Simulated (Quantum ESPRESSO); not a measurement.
# MnSe: exchange couplings by hand from total energies

Can a spin model with one coupling foretell the energy of a further order of MnSe?

Calculated with Quantum ESPRESSO 7.5; PBE with U = 4 eV on Mn d (ortho-atomic projectors); plane waves with GBRV 1.5 PBE potentials, no spin-orbit coupling.

The database entry behind the starting cell differs from later determinations by our own check (about 0.4 % short), so it need not match the best structure at ambient conditions.

## (1) The starting structure

The structure is cubic, space group Fm-3m (No. 225). Conventional cell: a = 5.440 Å, b = 5.440 Å, c = 5.440 Å, α = 90.00°, β = 90.00°, γ = 90.00°. Nearest to Mn lie 6 Se at 2.72 Å. Nearest to Se lie 6 Mn at 2.72 Å. Farther neighbours and most contacts between anions are not listed.

The cell comes from the Crystallography Open Database.

## (2) The parallel order

All energies count from this run.

The input, pw.in:

```
&CONTROL
  calculation = 'scf'
  prefix = 'pwscf'
  outdir = './tmp'
  pseudo_dir = './pseudo'
  disk_io = 'nowf'
/
&SYSTEM
  ibrav = 0
  celldm(1) = 8
  nat = 2
  ntyp = 2
  ecutwfc = 40
  ecutrho = 280
  nbnd = 19
  occupations = 'smearing'
  smearing = 'fd'
  degauss = 0.00367493
  nspin = 2
  starting_magnetization(1) = 0.3
  starting_magnetization(2) = 0
/
&ELECTRONS
  conv_thr = 4d-09
  electron_maxstep = 150
  mixing_beta = 0.3
/
ATOMIC_SPECIES
Mn     54.9380 mn_pbe_v1.5.uspp.F.UPF
Se     78.9710 se_pbe_v1.uspp.F.UPF
CELL_PARAMETERS alat
   0.0000000000000    0.6425068823728    0.6425068823728
   0.6425068823728    0.0000000000000    0.6425068823728
   0.6425068823728    0.6425068823728    0.0000000000000
ATOMIC_POSITIONS crystal
Mn      0.0000000000    0.0000000000    0.0000000000
Se      0.5000000000    0.5000000000    0.5000000000
K_POINTS automatic
8 8 8 0 0 0
HUBBARD {ortho-atomic}
U Mn-3d 4.0000
```

Started as:

```console
OMP_NUM_THREADS=1 mpirun -n 4 pw.x -nk 4 -in pw.in > pw.out
```

Log:

```text
Program PWSCF v.7.5 starts
     [... lines left out ...]
     number of atoms/cell      =            2
     [... lines left out ...]
     number of electrons       =        21.00
     number of Kohn-Sham states=           19
     kinetic-energy cutoff     =      40.0000  Ry
     charge density cutoff     =     280.0000  Ry
     scf convergence threshold =      4.0E-09
     [... lines left out ...]
     48 Sym. Ops., with inversion, found
     [... lines left out ...]
     number of k points=    29  Fermi-Dirac smearing, width (Ry)=  0.0037
     [... lines left out ...]
     iteration # 11     ecut=    40.00 Ry     beta= 0.30
     [... lines left out ...]
     Magnetic moment per site  (integrated on atomic sphere of radius R)
     atom   1 (R=0.265)  charge= 13.2971  magn=  4.5702
     atom   2 (R=0.265)  charge=  4.4181  magn=  0.0825
     [... lines left out ...]
     Tr[ns(  1)] (up, down, total) =   4.97550  0.26170  5.23720
     [... lines left out ...]
     the Fermi energy is     9.7718 ev
!    total energy              =    -254.80904568 Ry
     estimated scf accuracy    <          3.9E-09 Ry
     smearing contrib. (-TS)   =      -0.00004595 Ry
     [... lines left out ...]
     total magnetization       =     5.00 Bohr mag/cell
     absolute magnetization    =     5.00 Bohr mag/cell
     convergence has been achieved in  11 iterations
   JOB DONE.
```

The job ended after 7.1 s (4 MPI ranks of Intel Xeon Platinum 8488C (Sapphire Rapids), shared host; peak memory 0.36 GiB; 28 s of CPU time).

Spin moment in the atom's sphere by atom:

| atom | spin moment in the atom's sphere (μB) |
| --- | --- |
| Mn1 | 4.57 |
| Se2 | 0.08 |

Numbers from this step:

```yaml
smearing_term_ts: 6.25e-4 eV
magnetization: 5 μB
absolute_magnetization: 5 μB
final_state: ferromagnetic
```

## (3) The orders used for the fit

The other orders were run with the same settings, on meshes that hold the same points. Free energies are divided by the number of Mn atoms; q is in fractions of the reciprocal vectors of the first run's cell.

| order | atoms | mesh | free energy (eV) | eV per Mn | largest moment (μB) |
| --- | --- | --- | --- | --- | --- |
| F + | 2 | 8×8×8 | -3466.8537 | -3466.8537 | 4.57 |
| AF q=(0,1/2,1/2) +- | 4 | 8×4×8 | -6933.7344 | -3466.8672 | 4.54 |

## (4) Counting neighbours

With E = −Σ J e_i·e_j over ordered pairs of unit vectors, turning a neighbour from parallel to opposed costs 2J a Mn atom. So an order lies 2 Σ n J over the parallel one, n being the opposed neighbours in each shell.

| shell | distance (Å) | neighbours | opposed in AF q=(0,1/2,1/2) +- | opposed in AF q=(0,0,1/2) +- |
| --- | --- | --- | --- | --- |
| J1 | 3.85 | 12 | 8 | 6 |
| J2 | 5.44 | 6 | 0 | 6 |

Only J1 is kept, as an effective coupling that takes up all reversed shells.

## (5) Solving

```
2 × 8 × J1 = -13.5 meV    (AF q=(0,1/2,1/2) +-)
J1 = -0.84 meV
```

## (6) The test

The couplings now give the orders that were left out:

```
2 × 6 × (-0.84) = -10.1 meV    (AF q=(0,0,1/2) +-)
```

The runs themselves:

| order | atoms | mesh | free energy (eV) | eV per Mn | largest moment (μB) | over the parallel order (meV) | foretold (meV) |
| --- | --- | --- | --- | --- | --- | --- | --- |
| AF q=(0,0,1/2) +- | 4 | 8×8×4 | -6933.7933 | -3466.8966 | 4.48 | -43.0 | -10.1 |

## (7) One more shell

One way to take up the miss is the next shell. Both differences then fix both couplings, and no order is left for a test.

```
2 × 8 × J1 = -13.5 meV    (AF q=(0,1/2,1/2) +-)
2 × 6 × J1 + 2 × 6 × J2 = -43.0 meV    (AF q=(0,0,1/2) +-)
J1 = -0.84 meV
J2 = -2.74 meV
```

## (8) Outcome

```
effective J1 (Mn–Mn at 3.85 Å)      : -0.84 meV
largest miss on the orders left out : 33 meV
J1 with two shells                  : -0.84 meV
J2 with two shells                  : -2.74 meV
```

What this shows: The model misses the order left out by 33 meV, 77 % of the largest energy difference, so it fails: these couplings alone don't describe the crystal. With the next shell added the couplings are J1 = -0.84 and J2 = -2.74 meV, untested. The largest moment changes by 2.0 % between the orders. Shells that were dropped are folded into the couplings or show in the miss.

[Logs and program files are shortened in this print: banners, set-up blocks, solver, clock and traceback lines can be left out without a mark of their own.]

[Logs are printed without paths, hosts, clocks, repeated set-up lines and the standing remarks that a program may print on its own settings, such as how far it seeks lower states.]

[Hosts, paths, dates, database ids (printed as entryN), source tags and the programs' standing remarks are cut or masked in the printed files.]

[Where a cell is said to come from a database of computed structures, the database is the Materials Project.]
